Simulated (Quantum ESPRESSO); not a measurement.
# Collinear magnetic orders of MnFeAs with Quantum ESPRESSO

Does MnFeAs prefer parallel or opposed moments, or none?

Calculated with Quantum ESPRESSO 7.5; PBE; plane waves with GBRV 1.5 PBE potentials, no spin-orbit coupling.

### Step 1. Starting point

The structure is tetragonal, space group P4/nmm (No. 129). The conventional cell has a = 3.743 Å, b = 3.743 Å, c = 5.995 Å, α = 90.00°, β = 90.00°, γ = 90.00°. Mn has 5 As at 2.50 to 2.68 Å and 4 Fe at 2.72 Å nearest. Fe has 4 As at 2.41 Å and 4 Fe at 2.65 Å and 4 Mn at 2.72 Å nearest. Nearest to As lie 4 Fe at 2.41 Å and 5 Mn at 2.50 to 2.68 Å. Farther neighbours are not listed.

The cell comes from the Crystallography Open Database.

### Step 2. Run 1, typed as ferro ++++

The signs are those of the starting moments on the seeded atoms, the atoms that are given a moment.

pw.in reads:

```
&CONTROL
  calculation = 'scf'
  prefix = 'pwscf'
  outdir = './tmp'
  pseudo_dir = './pseudo'
  disk_io = 'nowf'
/
&SYSTEM
  ibrav = 0
  celldm(1) = 8
  nat = 6
  ntyp = 3
  ecutwfc = 40
  ecutrho = 280
  nbnd = 53
  occupations = 'smearing'
  smearing = 'fd'
  degauss = 0.00367493
  nspin = 2
  starting_magnetization(1) = 0.2333
  starting_magnetization(2) = 0.175
  starting_magnetization(3) = 0
/
&ELECTRONS
  conv_thr = 1.2d-08
  electron_maxstep = 150
  mixing_beta = 0.3
/
ATOMIC_SPECIES
Mn     54.9380 mn_pbe_v1.5.uspp.F.UPF
Fe     55.8450 fe_pbe_v1.5.uspp.F.UPF
As     74.9216 as_pbe_v1.uspp.F.UPF
CELL_PARAMETERS alat
   0.8841319889827    0.0000000000000    0.0000000000000
   0.0000000000000    0.8841319889827    0.0000000000000
   0.0000000000000    0.0000000000000    1.4160426499118
ATOMIC_POSITIONS crystal
Mn      0.0000000000    0.5000000000    0.3293000000
Mn      0.5000000000    0.0000000000    0.6707000000
Fe      0.0000000000    0.0000000000    0.0000000000
Fe      0.5000000000    0.5000000000    0.0000000000
As      0.0000000000    0.5000000000    0.7460000000
As      0.5000000000    0.0000000000    0.2540000000
K_POINTS automatic
8 8 8 0 0 0
```

The run is started by

```bash
> OMP_NUM_THREADS=1 mpirun -n 4 pw.x -nk 4 -in pw.in > pw.out
```

Log:

```text
Program PWSCF v.7.5 starts

     Message from routine setup:
     using ibrav=0 with symmetry is DISCOURAGED, use correct ibrav instead

     K-points division:     npool     =       4
     Subspace diagonalization in iterative solution of the eigenvalue problem:

     G-vector sticks info
     --------------------
     sticks:   dense  smooth     PW     G-vecs:    dense   smooth      PW
     Sum        1109     641    193                44833    19373    3281

     Using Slab Decomposition

     bravais-lattice index     =            0
     lattice parameter (alat)  =       8.0000  a.u.
     unit-cell volume          =     566.7356 (a.u.)^3
     number of atoms/cell      =            6
     number of atomic types    =            3
     number of electrons       =        72.00
     number of Kohn-Sham states=           53
     kinetic-energy cutoff     =      40.0000  Ry
     charge density cutoff     =     280.0000  Ry
     scf convergence threshold =      1.2E-08
     mixing beta               =       0.3000
     number of iterations used =            8  plain     mixing
     Exchange-correlation= SLA  PW   PBE  PBE
                           (   1   4   3   4   0   0   0)

     celldm(1)=   8.000000  celldm(2)=   0.000000  celldm(3)=   0.000000
     celldm(4)=   0.000000  celldm(5)=   0.000000  celldm(6)=   0.000000

     crystal axes: (cart. coord. in units of alat)
               a(1) = (   0.884132   0.000000   0.000000 )
               a(2) = (   0.000000   0.884132   0.000000 )
               a(3) = (   0.000000   0.000000   1.416043 )

     reciprocal axes: (cart. coord. in units 2 pi/alat)
               b(1) = (  1.131053  0.000000  0.000000 )
               b(2) = (  0.000000  1.131053  0.000000 )
               b(3) = (  0.000000  0.000000  0.706193 )

     PseudoPot. # 1 for Mn read from file:
     mn_pbe_v1.5.uspp.F.UPF
     Pseudo is Ultrasoft + core correction, Zval = 15.0
     Generated by new atomic code, or converted to UPF format
     Using radial grid of  859 points,  6 beta functions with:
                l(1) =   0
                l(2) =   0
                l(3) =   1
                l(4) =   1
                l(5) =   2
                l(6) =   2
     Q(r) pseudized with  8 coefficients,  rinner =    0.950   0.950   0.950
                                                       0.950   0.950

     PseudoPot. # 2 for Fe read from file:
     fe_pbe_v1.5.uspp.F.UPF
     Pseudo is Ultrasoft + core correction, Zval = 16.0
     Generated by new atomic code, or converted to UPF format
     Using radial grid of  861 points,  6 beta functions with:
                l(1) =   0
                l(2) =   0
                l(3) =   1
                l(4) =   1
                l(5) =   2
                l(6) =   2
     Q(r) pseudized with  8 coefficients,  rinner =    1.000   1.000   1.000
                                                       1.000   1.000

     PseudoPot. # 3 for As read from file:
     as_pbe_v1.uspp.F.UPF
     Pseudo is Ultrasoft + core correction, Zval =  5.0
     Generated by new atomic code, or converted to UPF format
     Using radial grid of  875 points,  6 beta functions with:
                l(1) =   0
                l(2) =   0
                l(3) =   1
                l(4) =   1
                l(5) =   2
                l(6) =   2
     Q(r) pseudized with  8 coefficients,  rinner =    1.300   1.300   1.300
                                                       1.300   1.300

     atomic species   valence    mass     pseudopotential
     Mn               15.00    54.93800     Mn( 1.00)
     Fe               16.00    55.84500     Fe( 1.00)
     As                5.00    74.92160     As( 1.00)

     Starting magnetic structure
     atomic species   magnetization
     Mn              0.233
     Fe              0.175
     As              0.000

     16 Sym. Ops., with inversion, found ( 8 have fractional translation)

   Cartesian axes

     site n.     atom                  positions (alat units)
         1        Mn     tau(   1) = (   0.0000000   0.4420660   0.4663028  )
         2        Mn     tau(   2) = (   0.4420660   0.0000000   0.9497398  )
         3        Fe     tau(   3) = (   0.0000000   0.0000000   0.0000000  )
         4        Fe     tau(   4) = (   0.4420660   0.4420660   0.0000000  )
         5        As     tau(   5) = (   0.0000000   0.4420660   1.0563678  )
         6        As     tau(   6) = (   0.4420660   0.0000000   0.3596748  )

     number of k points=    75  Fermi-Dirac smearing, width (Ry)=  0.0037
                       cart. coord. in units 2pi/alat
        k(    1) = (   0.0000000   0.0000000   0.0000000), wk =   0.0019531
        k(    2) = (   0.0000000   0.0000000   0.0882742), wk =   0.0039062
        k(    3) = (   0.0000000   0.0000000   0.1765484), wk =   0.0039062
        k(    4) = (   0.0000000   0.0000000   0.2648225), wk =   0.0039062
        k(    5) = (   0.0000000   0.0000000  -0.3530967), wk =   0.0019531
        [... 70 further k-points ...]

     Dense  grid:    44833 G-vectors     FFT dimensions: (  40,  40,  64)

     Smooth grid:    19373 G-vectors     FFT dimensions: (  30,  30,  45)

     Check: negative core charge=   -0.000036
     Generating pointlists ...
     new r_m :   0.2434 (alat units)  1.9472 (a.u.) for type    1
     new r_m :   0.2351 (alat units)  1.8807 (a.u.) for type    2
     new r_m :   0.2351 (alat units)  1.8807 (a.u.) for type    3

     Initial potential from superposition of free atoms

     starting charge      68.9993, renormalised to      72.0000
     Starting wfcs are   60 randomized atomic wfcs

     Self-consistent Calculation

     iteration #  1     ecut=    40.00 Ry     beta= 0.30
     Davidson diagonalization with overlap
     ethr =  1.00E-02,  avg # of iterations =  3.1

     total energy              =    -989.40936730 Ry
     estimated scf accuracy    <      36.56733683 Ry

     total magnetization       =     2.72 Bohr mag/cell
     absolute magnetization    =     2.84 Bohr mag/cell

     iteration #  2     ecut=    40.00 Ry     beta= 0.30
     Davidson diagonalization with overlap
     ethr =  1.00E-02,  avg # of iterations =  3.2

     total energy              =    -999.25914544 Ry
     estimated scf accuracy    <     163.96411853 Ry

     total magnetization       =     0.45 Bohr mag/cell
     absolute magnetization    =     0.65 Bohr mag/cell

     iteration #  3     ecut=    40.00 Ry     beta= 0.30
     Davidson diagonalization with overlap
     ethr =  1.00E-02,  avg # of iterations =  4.0

     total energy              =   -1001.68233838 Ry
     estimated scf accuracy    <      21.61559481 Ry

     total magnetization       =     5.67 Bohr mag/cell
     absolute magnetization    =     5.86 Bohr mag/cell

     [... further iterations left out ...]

     iteration # 18     ecut=    40.00 Ry     beta= 0.30
     Davidson diagonalization with overlap
     ethr =  6.86E-09,  avg # of iterations =  1.3

     negative rho (up, down):  0.000E+00 3.310E-05

     total energy              =   -1003.70153355 Ry
     estimated scf accuracy    <       0.00000037 Ry

     total magnetization       =     8.28 Bohr mag/cell
     absolute magnetization    =     8.96 Bohr mag/cell

     iteration # 19     ecut=    40.00 Ry     beta= 0.30
     Davidson diagonalization with overlap
     ethr =  5.11E-10,  avg # of iterations =  4.5

     negative rho (up, down):  0.000E+00 3.215E-05

     total energy              =   -1003.70153395 Ry
     estimated scf accuracy    <       0.00000005 Ry

     total magnetization       =     8.27 Bohr mag/cell
     absolute magnetization    =     8.96 Bohr mag/cell

     iteration # 20     ecut=    40.00 Ry     beta= 0.30
     Davidson diagonalization with overlap
     ethr =  6.93E-11,  avg # of iterations =  2.6

     negative rho (up, down):  0.000E+00 3.228E-05

     total energy              =   -1003.70153400 Ry
     estimated scf accuracy    <       0.00000001 Ry

     total magnetization       =     8.27 Bohr mag/cell
     absolute magnetization    =     8.96 Bohr mag/cell

     iteration # 21     ecut=    40.00 Ry     beta= 0.30
     Davidson diagonalization with overlap
     ethr =  1.74E-11,  avg # of iterations =  2.0

     negative rho (up, down):  0.000E+00 3.237E-05

     Magnetic moment per site  (integrated on atomic sphere of radius R)
     atom   1 (R=0.243)  charge= 13.2018  magn=  3.2235
     atom   2 (R=0.243)  charge= 13.2018  magn=  3.2235
     atom   3 (R=0.235)  charge= 14.3765  magn=  0.8958
     atom   4 (R=0.235)  charge= 14.3765  magn=  0.8958
     atom   5 (R=0.235)  charge=  2.6538  magn= -0.0713
     atom   6 (R=0.235)  charge=  2.6538  magn= -0.0713

     End of self-consistent calculation

     Number of k-points >= 100: set verbosity='high' to print the bands.

     the Fermi energy is    14.4159 ev

!    total energy              =   -1003.70153401 Ry
     estimated scf accuracy    <          5.5E-09 Ry
     smearing contrib. (-TS)   =      -0.00263817 Ry
     internal energy E=F+TS    =   -1003.69889585 Ry

     The total energy is F=E-TS. E is the sum of the following terms:
     one-electron contribution =    -579.33122940 Ry
     hartree contribution      =     325.14563186 Ry
     xc contribution           =    -175.14669116 Ry
     ewald contribution        =    -574.36660714 Ry

     total magnetization       =     8.27 Bohr mag/cell
     absolute magnetization    =     8.96 Bohr mag/cell

     convergence has been achieved in  21 iterations

=------------------------------------------------------------------------------=
   JOB DONE.
=------------------------------------------------------------------------------=
```

Run time: 2.6 min. Hardware: 4 MPI ranks of Arm Neoverse V2, shared host; peak memory 0.73 GiB.

Spin moment in the atom's sphere by atom:

| atom | spin moment in the atom's sphere (μB) |
| --- | --- |
| Mn1 | 3.22 |
| Mn2 | 3.22 |
| Fe3 | 0.90 |
| Fe4 | 0.90 |
| As5 | -0.07 |
| As6 | -0.07 |

This step gave:

```
smearing term TS       : 0.03589 eV
magnetization          : 8.275 μB
absolute magnetization : 8.959 μB
final state            : ferromagnetic
```

### Step 3. Run 2, typed as antiferro +−+−

pw.in reads:

```
&CONTROL
  calculation = 'scf'
  prefix = 'pwscf'
  outdir = './tmp'
  pseudo_dir = './pseudo'
  disk_io = 'nowf'
/
&SYSTEM
  ibrav = 0
  celldm(1) = 8
  nat = 6
  ntyp = 5
  ecutwfc = 40
  ecutrho = 280
  nbnd = 47
  occupations = 'smearing'
  smearing = 'fd'
  degauss = 0.00367493
  nspin = 2
  starting_magnetization(1) = 0.2333
  starting_magnetization(2) = -0.2333
  starting_magnetization(3) = 0.175
  starting_magnetization(4) = -0.175
  starting_magnetization(5) = 0
/
&ELECTRONS
  conv_thr = 1.2d-08
  electron_maxstep = 150
  mixing_beta = 0.3
/
ATOMIC_SPECIES
Mn1    54.9380 mn_pbe_v1.5.uspp.F.UPF
Mn2    54.9380 mn_pbe_v1.5.uspp.F.UPF
Fe1    55.8450 fe_pbe_v1.5.uspp.F.UPF
Fe2    55.8450 fe_pbe_v1.5.uspp.F.UPF
As     74.9216 as_pbe_v1.uspp.F.UPF
CELL_PARAMETERS alat
   0.8841319889827    0.0000000000000    0.0000000000000
   0.0000000000000    0.8841319889827    0.0000000000000
   0.0000000000000    0.0000000000000    1.4160426499118
ATOMIC_POSITIONS crystal
Mn1     0.0000000000    0.5000000000    0.3293000000
Mn2     0.5000000000    0.0000000000    0.6707000000
Fe1     0.0000000000    0.0000000000    0.0000000000
Fe2     0.5000000000    0.5000000000    0.0000000000
As      0.0000000000    0.5000000000    0.7460000000
As      0.5000000000    0.0000000000    0.2540000000
K_POINTS automatic
8 8 8 0 0 0
```

Log:

```text
[banner, memory and clock lines left out]
Program PWSCF v.7.5 starts

     Message from routine setup:
     using ibrav=0 with symmetry is DISCOURAGED, use correct ibrav instead

     bravais-lattice index     =            0
     lattice parameter (alat)  =       8.0000  a.u.
     unit-cell volume          =     566.7356 (a.u.)^3
     number of atoms/cell      =            6
     number of atomic types    =            5
     number of electrons       =        72.00
     number of Kohn-Sham states=           47
     kinetic-energy cutoff     =      40.0000  Ry
     charge density cutoff     =     280.0000  Ry
     scf convergence threshold =      1.2E-08
     mixing beta               =       0.3000
     number of iterations used =            8  plain     mixing
     Exchange-correlation= SLA  PW   PBE  PBE
                           (   1   4   3   4   0   0   0)

     celldm(1)=   8.000000  celldm(2)=   0.000000  celldm(3)=   0.000000
     celldm(4)=   0.000000  celldm(5)=   0.000000  celldm(6)=   0.000000

     crystal axes: (cart. coord. in units of alat)
               a(1) = (   0.884132   0.000000   0.000000 )
               a(2) = (   0.000000   0.884132   0.000000 )
               a(3) = (   0.000000   0.000000   1.416043 )

     reciprocal axes: (cart. coord. in units 2 pi/alat)
               b(1) = (  1.131053  0.000000  0.000000 )
               b(2) = (  0.000000  1.131053  0.000000 )
               b(3) = (  0.000000  0.000000  0.706193 )

     PseudoPot. # 1 for Mn read from file:
     mn_pbe_v1.5.uspp.F.UPF
     Pseudo is Ultrasoft + core correction, Zval = 15.0

     PseudoPot. # 2 for Mn read from file:
     mn_pbe_v1.5.uspp.F.UPF
     Pseudo is Ultrasoft + core correction, Zval = 15.0

     PseudoPot. # 3 for Fe read from file:
     fe_pbe_v1.5.uspp.F.UPF
     Pseudo is Ultrasoft + core correction, Zval = 16.0

     PseudoPot. # 4 for Fe read from file:
     fe_pbe_v1.5.uspp.F.UPF
     Pseudo is Ultrasoft + core correction, Zval = 16.0

     PseudoPot. # 5 for As read from file:
     as_pbe_v1.uspp.F.UPF
     Pseudo is Ultrasoft + core correction, Zval =  5.0

     atomic species   valence    mass     pseudopotential
     Mn1              15.00    54.93800     Mn( 1.00)
     Mn2              15.00    54.93800     Mn( 1.00)
     Fe1              16.00    55.84500     Fe( 1.00)
     Fe2              16.00    55.84500     Fe( 1.00)
     As                5.00    74.92160     As( 1.00)

     Starting magnetic structure
     atomic species   magnetization
     Mn1             0.233
     Mn2            -0.233
     Fe1             0.175
     Fe2            -0.175
     As              0.000

      4 Sym. Ops. (no inversion) found

   Cartesian axes

     site n.     atom                  positions (alat units)
         1        Mn1    tau(   1) = (   0.0000000   0.4420660   0.4663028  )
         2        Mn2    tau(   2) = (   0.4420660   0.0000000   0.9497398  )
         3        Fe1    tau(   3) = (   0.0000000   0.0000000   0.0000000  )
         4        Fe2    tau(   4) = (   0.4420660   0.4420660   0.0000000  )
         5        As     tau(   5) = (   0.0000000   0.4420660   1.0563678  )
         6        As     tau(   6) = (   0.4420660   0.0000000   0.3596748  )

     number of k points=   125  Fermi-Dirac smearing, width (Ry)=  0.0037

     Number of k-points >= 100: set verbosity='high' to print them.

     Dense  grid:    44833 G-vectors     FFT dimensions: (  40,  40,  64)

     Smooth grid:    19373 G-vectors     FFT dimensions: (  30,  30,  45)

     Check: negative core charge=   -0.000036
     Generating pointlists ...
     new r_m :   0.2434 (alat units)  1.9472 (a.u.) for type    1
     new r_m :   0.2434 (alat units)  1.9472 (a.u.) for type    2
     new r_m :   0.2351 (alat units)  1.8807 (a.u.) for type    3
     new r_m :   0.2351 (alat units)  1.8807 (a.u.) for type    4
     new r_m :   0.2351 (alat units)  1.8807 (a.u.) for type    5

     Initial potential from superposition of free atoms

     starting charge      68.9993, renormalised to      72.0000
     Starting wfcs are   60 randomized atomic wfcs

     Self-consistent Calculation

     iteration #  1     ecut=    40.00 Ry     beta= 0.30
     Davidson diagonalization with overlap
     ethr =  1.00E-02,  avg # of iterations =  3.0

     total energy              =    -989.70561700 Ry
     estimated scf accuracy    <      35.95241355 Ry

     total magnetization       =     0.00 Bohr mag/cell
     absolute magnetization    =     2.90 Bohr mag/cell

     iteration #  2     ecut=    40.00 Ry     beta= 0.30
     Davidson diagonalization with overlap
     ethr =  1.00E-02,  avg # of iterations =  4.4

     total energy              =    -999.25263027 Ry
     estimated scf accuracy    <     162.38228510 Ry

     total magnetization       =     0.00 Bohr mag/cell
     absolute magnetization    =     0.61 Bohr mag/cell

     [... further iterations left out ...]

     iteration # 26     ecut=    40.00 Ry     beta= 0.30
     Davidson diagonalization with overlap
     ethr =  8.60E-11,  avg # of iterations =  3.6

     negative rho (up, down):  5.458E-05 5.442E-05

     total energy              =   -1003.70289824 Ry
     estimated scf accuracy    <       0.00000001 Ry

     total magnetization       =    -0.00 Bohr mag/cell
     absolute magnetization    =     9.25 Bohr mag/cell

     iteration # 27     ecut=    40.00 Ry     beta= 0.30
     Davidson diagonalization with overlap
     ethr =  1.78E-11,  avg # of iterations =  4.4

     negative rho (up, down):  5.453E-05 5.436E-05

     Magnetic moment per site  (integrated on atomic sphere of radius R)
     atom   1 (R=0.243)  charge= 13.1840  magn=  3.3056
     atom   2 (R=0.243)  charge= 13.1840  magn= -3.3059
     atom   3 (R=0.235)  charge= 14.3783  magn=  0.9208
     atom   4 (R=0.235)  charge= 14.3781  magn= -0.9251
     atom   5 (R=0.235)  charge=  2.6652  magn= -0.0056
     atom   6 (R=0.235)  charge=  2.6652  magn=  0.0057

     End of self-consistent calculation

     Number of k-points >= 100: set verbosity='high' to print the bands.

     the Fermi energy is    14.5642 ev

!    total energy              =   -1003.70289826 Ry
     estimated scf accuracy    <       0.00000001 Ry
     smearing contrib. (-TS)   =      -0.00396834 Ry
     internal energy E=F+TS    =   -1003.69892992 Ry

     The total energy is F=E-TS. E is the sum of the following terms:
     one-electron contribution =    -579.07866265 Ry
     hartree contribution      =     324.90824793 Ry
     xc contribution           =    -175.16190806 Ry
     ewald contribution        =    -574.36660714 Ry

     total magnetization       =    -0.00 Bohr mag/cell
     absolute magnetization    =     9.25 Bohr mag/cell

     convergence has been achieved in  27 iterations
```

Wall time 4.9 min (4 MPI ranks); peak memory 0.9 GiB.

Spin moment in the atom's sphere by atom:

| atom | spin moment in the atom's sphere (μB) |
| --- | --- |
| Mn1 | 3.31 |
| Mn2 | -3.31 |
| Fe3 | 0.92 |
| Fe4 | -0.93 |
| As5 | -0.01 |
| As6 | 0.01 |

Numbers from this step:

```
smearing term TS       : 0.05399 eV
magnetization          : -0.005 μB
absolute magnetization : 9.246 μB
final state            : antiferromagnetic
```

(Part 1 of 3 ends here.)

[Logs and program files are shortened in this print: banners, set-up blocks, solver, clock and traceback lines can be left out without a mark of their own.]

[Logs are printed without paths, hosts, clocks, repeated set-up lines and the standing remarks that a program may print on its own settings, such as how far it seeks lower states.]

[Hosts, paths, dates, database ids (printed as entryN), source tags and the programs' standing remarks are cut or masked in the printed files.]

[Where a cell is said to come from a database of computed structures, the database is the Materials Project.]
